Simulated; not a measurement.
**The complex V_P-H in GaP (F-43m) at charge 0**

One charge state (0) of a complex in GaP (F-43m), run in a cell of 54 host atoms with 1 P taken out and 1 H put in.

Main program and level: unnamed code; plane-wave PAW DFT, r2SCAN and HSE06; relaxation and single points of a defect supercell.

Most raw output is cut from this account.

In doubt: the hybrid run may have settled on a false gap or state (step 4), so the values of those runs are not to be relied on.

### Step 1. Set-up

The cell holds 54 atoms: 27 Ga, 26 P and 1 H. Its edges and angles: a = 11.565 Å, b = 11.565 Å, c = 11.565 Å, α = 60.0°, β = 60.0°, γ = 60.0°. It derives from GaP (space group F-43m). Nearest the centre at fractional (0.583, 0.583, 0.250): H54 at 0.66 Å, Ga48 at 2.36 Å, Ga32 at 2.36 Å, Ga44 at 2.36 Å, Ga50 at 2.36 Å, P27 at 3.85 Å, P10 at 3.85 Å, P22 at 3.85 Å.

Coordinates:

```xyz
54
Lattice="0.0000 8.1774 8.1774 8.1774 0.0000 8.1774 8.1774 8.1774 0.0000" Properties=species:S:1:pos:R:3 pbc="T T T"
Ga    0.0000    0.0000    0.0000
P     4.0887    4.0887    4.0887
Ga    2.7258    2.7258    0.0000
P     6.8145    6.8145    4.0887
Ga    5.4517    5.4517    0.0000
P     9.5404    9.5404    4.0887
Ga    2.7258    0.0000    2.7258
P     6.8145    4.0887    6.8145
Ga    5.4516    2.7258    2.7258
P     9.5403    6.8145    6.8145
Ga    8.1774    5.4517    2.7258
P    12.2662    9.5404    6.8145
Ga    5.4517    0.0000    5.4517
P     9.5404    4.0887    9.5404
Ga    8.1774    2.7258    5.4517
P    12.2662    6.8145    9.5404
Ga   10.9033    5.4517    5.4517
P    14.9920    9.5404    9.5404
Ga    0.0000    2.7258    2.7258
P     4.0887    6.8145    6.8145
Ga    2.7258    5.4516    2.7258
P     6.8145    9.5403    6.8145
Ga    5.4517    8.1774    2.7258
P     9.5404   12.2662    6.8145
Ga    2.7258    2.7258    5.4516
Ga    5.4516    5.4516    5.4516
P     9.5403    9.5403    9.5403
Ga    8.1774    8.1774    5.4516
P    12.2662   12.2662    9.5403
Ga    5.4517    2.7258    8.1774
P     9.5404    6.8145   12.2662
Ga    8.1774    5.4516    8.1774
P    12.2662    9.5403   12.2662
Ga   10.9033    8.1774    8.1774
P    14.9920   12.2662   12.2662
Ga    0.0000    5.4517    5.4517
P     4.0887    9.5404    9.5404
Ga    2.7258    8.1774    5.4517
P     6.8145   12.2662    9.5404
Ga    5.4517   10.9033    5.4517
P     9.5404   14.9920    9.5404
Ga    2.7258    5.4517    8.1774
P     6.8145    9.5404   12.2662
Ga    5.4516    8.1774    8.1774
P     9.5403   12.2662   12.2662
Ga    8.1774   10.9033    8.1774
P    12.2662   14.9920   12.2662
Ga    5.4517    5.4517   10.9033
P     9.5404    9.5404   14.9920
Ga    8.1774    8.1774   10.9033
P    12.2662   12.2662   14.9920
Ga   10.9033   10.9033   10.9033
P    14.9920   14.9920   14.9920
H     7.1959    7.1959    9.9217
```

Screening for the image-charge correction: ε∞ = 10.68, ε0 = 12.72, computed on the host (DFPT, PBEsol).

The cell's shortest repeat is 11.6 Å.

The total moment is held at 2 μB.

### Step 2. Relaxation, r2SCAN

Random displacements of about 0.05 Å break the site symmetry at the start, so that the relaxation can reach a distorted minimum if there is one. Forces are taken on a 2×2×2 shifted mesh. The moment is locked at 2 μB to get this spin state; other moments, where tried, are runs of their own.

File q0_M2.relax/input.yaml:

```yaml
crystal:
  lattice:
    - [0.0, 2.7258125, 2.7258125]
    - [2.7258125, 0.0, 2.7258125]
    - [2.7258125, 2.7258125, 0.0]
  atoms:
    - { symbol: Ga, position: [0.0, 0.0, 0.0] }
    - { symbol: P, position: [0.75, 0.75, 0.75] }
  supercell: [3, 3, 3]
  defects:
    - { vacancy: 25 }
    - { interstitial: { symbol: H, position: [0.606654, 0.606654, 0.273321] } }
basis:
  ecutwfc: 500
  xc_grid: 2
hamiltonian:
  xc: r2scan
  pseudopotentials: { kind: paw, paw: { folder: soft_1 } }
kpoints:
  mp_grid: { grid: [2, 2, 2], shift: [0.5, 0.5, 0.5] }
magnetization:
  spin_polarized: true
  initial_magnetization: 2
  spin_locking: { lock_magnetization: hard }
scf:
  occupations: { method: fixed }
  max_iter: 80
output:
  forces: true
  charged_corrections:
    epsilon: 10.68
    static_epsilon: 12.72
    defect_position: [0.583333, 0.583333, 0.25]
relax:
  f_tol: 0.02
  max_steps: 60
  random_displacement: { amplitude: 0.05, seed: 7713 }
checkpoint:
  write: "../q0_M2.relax.run"
  compress: false
  write_wavefunctions: true
  write_every: 100000
```

Launch:

```
dft run input.yaml --threads 32 --pin off --max-ram 84787MiB --backend cuda --events-out ev --progress --plain --runs-dir out --max-vram 78GiB
```

Wall time 17 s (1 × NVIDIA GB200 with 32 threads of Arm Neoverse V2, shared host); peak memory 5 GiB; 88 s of CPU time.

Step by step:

```csv
step,energy less that of the first step (eV),largest force component (eV/Å)
1,0.0000,0.9210
2,-0.6722,0.3029
3,-0.7447,0.0218
4,-0.7452,0.0075
```

The atoms that moved most (Å, from the sites as typed, ahead of the random displacement):

```
atom      dx      dy      dz  length
 H54   0.019   0.131   0.004   0.132
Ga48  -0.015  -0.051  -0.014   0.055
Ga32  -0.028  -0.037   0.005   0.047
Ga44   0.014  -0.036   0.018   0.042
 P10  -0.026  -0.001   0.029   0.039
 P47   0.027   0.001  -0.025   0.037
 P29  -0.008  -0.010  -0.028   0.031
Ga50  -0.016   0.009  -0.021   0.028
```

The largest force component ends at 0.0075 eV/Å, within the tolerance of 0.02 eV/Å. The energy fell by 0.75 eV, counted from the randomly displaced start.

The atoms nearest to the centre after the run:

```
atom  distance (Å)
 H54         0.754
Ga44         2.322
Ga50         2.344
Ga32         2.365
Ga48         2.390
 P10         3.817
 P47         3.817
 P22         3.836
 P37         3.838
 P31         3.839
 P35         3.844
 P14         3.848
 P20         3.860
 P43         3.861
 P27         3.866
  P8         3.868
```

Neighbours of the added atoms: H54: Ga50 1.60, Ga44 2.59, Ga32 2.75 Å.

### Step 3. Single point

This run also reports how far each state near the gap is spread, and the spin density at the nuclei.

File q0_M2.semi/input.yaml:

```yaml
crystal:
  checkpoint: "../q0_M2.relax.run"
  host: checkpoint
basis:
  ecutwfc: 500
  xc_grid: 2
hamiltonian:
  xc: r2scan
  pseudopotentials: { kind: paw, paw: { folder: soft_1 } }
kpoints:
  mp_grid: { grid: [2, 2, 2], shift: [0.5, 0.5, 0.5] }
magnetization:
  spin_polarized: true
  initial_magnetization: 2
  spin_locking: { lock_magnetization: hard }
scf:
  occupations: { method: fixed }
  max_iter: 80
output:
  forces: true
  charged_corrections:
    epsilon: 10.68
    static_epsilon: 12.72
    defect_position: [0.583333, 0.583333, 0.25]
  eigenvalues: true
  eigenstates: { localisation: true }
  efg: {}
checkpoint:
  read: "../q0_M2.relax.run"
  write: "../q0_M2.semi.run"
  compress: false
  write_wavefunctions: false
  write_every: 100000
```

It took 7.2 s on 1 × NVIDIA GB200 with 32 threads; peak memory 3.2 GiB.

From eigenstates.tsv, first k-point; energies on the run's zero. The participation number counts the atoms that a state is spread over, of 54; bands count from 0.

| spin | band | energy (eV) | occupation | participation | largest share on | share |
| --- | --- | --- | --- | --- | --- | --- |
| down | 234 | 5.753 | 1.00 | 39.4 | P37 | 0.04 |
| down | 235 | 5.773 | 1.00 | 42.7 | P51 | 0.04 |
| down | 236 | 5.951 | 1.00 | 39.5 | P51 | 0.04 |
| down | 237 | 5.953 | 1.00 | 39.1 | P6 | 0.04 |
| down | 238 | 6.461 | 1.00 | 37.5 | P39 | 0.04 |
| down | 239 | 6.462 | 1.00 | 37.5 | P53 | 0.04 |
| down | 240 | 7.618 | 0.00 | 14.2 | Ga48 | 0.13 |
| down | 241 | 8.824 | 0.00 | 41.8 | Ga48 | 0.08 |
| down | 242 | 8.830 | 0.00 | 42.7 | Ga32 | 0.07 |
| down | 243 | 8.843 | 0.00 | 48.6 | Ga25 | 0.03 |
| down | 244 | 8.939 | 0.00 | 49.2 | Ga38 | 0.03 |
| up | 236 | 5.922 | 1.00 | 39.4 | P51 | 0.04 |
| up | 237 | 5.925 | 1.00 | 39.3 | P51 | 0.04 |
| up | 238 | 6.425 | 1.00 | 36.5 | P39 | 0.04 |
| up | 239 | 6.429 | 1.00 | 36.5 | P53 | 0.04 |
| up | 240 | 6.833 | 1.00 | 14.1 | H54 | 0.14 |
| up | 241 | 8.238 | 1.00 | 10.6 | Ga44 | 0.24 |
| up | 242 | 8.358 | 0.00 | 10.5 | Ga48 | 0.22 |
| up | 243 | 8.824 | 0.00 | 48.0 | Ga25 | 0.03 |
| up | 244 | 8.907 | 0.00 | 49.2 | Ga15 | 0.03 |
| up | 245 | 8.927 | 0.00 | 51.5 | Ga11 | 0.03 |
| up | 246 | 8.932 | 0.00 | 51.0 | Ga19 | 0.03 |

Under r2SCAN at the first k-point of a 2×2×2 shifted mesh, the highest filled state is spin up, spread over 11 of 54 atoms, and the lowest empty one, 0.62 eV below it, is spin down, spread over 14 of 54 atoms.

The largest moments in the atoms' spheres: Ga44 0.13, Ga32 0.11, Ga48 0.10, P20 0.04, H54 0.04, P8 0.03 μB.

Contact couplings A = (2/3) μ0 ge μB gN μN ρs / (2S h), for each element's most abundant magnetic isotope:

```csv
atom,isotope,distance from the centre (Å),contact spin density (e/Å³),A (MHz)
Ga44,69Ga,2.32,12.0,955.5
Ga32,69Ga,2.37,8.78,699.8
Ga48,69Ga,2.39,7.51,598.8
Ga50,69Ga,2.34,3.91,311.7
Ga17,69Ga,5.94,1.72,137.1
Ga40,69Ga,5.93,1.57,125.0
Ga3,69Ga,5.93,1.52,121.1
Ga38,69Ga,5.94,0.986,78.6
P37,31P,3.84,0.585,78.5
P22,31P,3.84,0.581,77.9
```

### Step 4. Single point, HSE06

Exact exchange opens the gap and lessens the self-interaction that spreads bound carriers; this run is a single point, since a relaxation would cost many times more. This run also reports how far each state near the gap is spread, and the spin density at the nuclei.

q0_M2.hybm/input.yaml, as its differences from q0_M2.semi/input.yaml of step 3:

```diff
@@ -4,6 +4,6 @@
 basis:
-  ecutwfc: 500
+  ecutwfc: 420
   xc_grid: 2
 hamiltonian:
-  xc: r2scan
+  xc: hse06
   pseudopotentials: { kind: paw, paw: { folder: soft_1 } }
@@ -28,4 +28,3 @@
 checkpoint:
-  read: "../q0_M2.relax.run"
-  write: "../q0_M2.semi.run"
+  write: "../q0_M2.hybm.run"
   compress: false
```

It took 40 s on 1 × NVIDIA GB200 with 32 threads; peak memory 5.1 GiB.

Under HSE06 at a 2×2×2 shifted mesh the largest force component on this structure is 0.06 eV/Å.

Under HSE06 at the first k-point of a 2×2×2 shifted mesh, the highest filled state is spin up, spread over 10 of 54 atoms, and the lowest empty one, 0.53 eV below it, is spin down, spread over 14 of 54 atoms.

The largest moments in the atoms' spheres: Ga44 0.13, Ga32 0.10, Ga48 0.09, P20 0.04, P8 0.03, H54 0.03 μB.

Isotropic hyperfine couplings from the contact spin densities (Fermi contact term with core polarisation, no dipolar part), the largest:

```csv
atom,isotope,distance from the centre (Å),contact spin density (e/Å³),A (MHz)
Ga44,69Ga,2.32,12.0,953.6
Ga32,69Ga,2.37,8.33,664.1
Ga48,69Ga,2.39,6.97,555.2
Ga50,69Ga,2.34,3.78,301.0
Ga17,69Ga,5.94,1.70,135.8
```

From the caveats of place-levels on the HSE06 run of this state at a 2×2×2 shifted mesh, each cut to its opening words:

- charge 0 (2 μB): its moments are held at its close (magnetization.spin_locking), by a field of 0.266 eV a Bohr magneton, and its energy and levels are of the state that this [...]
- charge 0 (2 μB): filled levels lie above empty ones at the fixed electron count
- charge 0 (2 μB): flagged: frontier gap under zero transfer term shift
- charge 0 (2 μB): flagged: stability check not made

### Step 5. Outcome

```json
{
 "charge": "0",
 "total moment": "2.00 μB, locked in the input",
 "energy over the lowest state of this charge, uncorrected": "0.69 eV",
 "energy gained in the first finished relaxation of this state as set up": "0.75 eV, from the start as set up",
 "largest displacement from the places given at the start (r2SCAN)": "0.13 Å",
 "atoms nearest to the centre (r2SCAN)": "H 0.75, Ga 2.32, Ga 2.34, Ga 2.37, Ga 2.39, P 3.82, P 3.82, P 3.84, P 3.84, P 3.84, P 3.84, P 3.85, P 3.86, P 3.86 Å",
 "highest filled state at the first k-point (r2SCAN, 2×2×2 shifted mesh)": "spin up, spread over 11 of 54 atoms",
 "lowest empty state at the first k-point (r2SCAN, 2×2×2 shifted mesh)": "0.62 eV below it, spin down, spread over 14 of 54 atoms",
 "largest moment in an atom's sphere (r2SCAN, 2×2×2 shifted mesh)": "0.13 μB on Ga44, 2.3 Å from the centre",
 "largest contact hyperfine coupling (r2SCAN, 2×2×2 shifted mesh)": "955 MHz (69Ga, Ga44)",
 "highest filled state at the first k-point (HSE06, 2×2×2 shifted mesh)": "spin up, spread over 10 of 54 atoms",
 "lowest empty state at the first k-point (HSE06, 2×2×2 shifted mesh)": "0.53 eV below it, spin down, spread over 14 of 54 atoms",
 "largest moment in an atom's sphere (HSE06, 2×2×2 shifted mesh)": "0.13 μB on Ga44, 2.3 Å from the centre",
 "largest contact hyperfine coupling (HSE06, 2×2×2 shifted mesh)": "954 MHz (69Ga, Ga44)"
}
```

At charge 0 the cell relaxes by 0.75 eV from its start (a figure that depends in part on that start) in its first finished relaxation; after the last one (r2SCAN) atoms stand up to 0.13 Å from the places given at the start; at the first k-point (r2SCAN, 2×2×2 shifted mesh) the highest filled state is spread over 11 of 54 atoms and the lowest empty one lies 0.62 eV below it. place-levels (HSE06) holds charge 0 at 0 μB (lowest) and 2 μB (0.69 eV over the lowest), and puts (+1/0) at 0.74 eV (no change of the lowest state) above the valence top, with a gap of 2.29 eV. Another run of this charge, with another spin or start, lies 0.69 eV lower under HSE06 at a 2×2×2 shifted mesh, so this is not the ground state. The energy fell by 0.745 eV from the randomly displaced start; against the sites as typed, H54 ends farthest off, by 0.13 Å. Limits (r2SCAN results): r2SCAN makes the gap too small and tends to spread out bound carriers.

[Logs are printed without paths, hosts, clocks, repeated set-up lines and the standing remarks that a program may print on its own settings, such as how far it seeks lower states.]

[Hosts, paths, dates, database ids (printed as entryN), source tags and the programs' standing remarks are cut or masked in the printed files.]

[A defect's name tells the site on which it was built; relaxed atoms can leave that site.]

[For some hosts the program warned that the k-mesh of the response run may be too coarse for force constants and the static dielectric constant; such warnings are not shown here.]
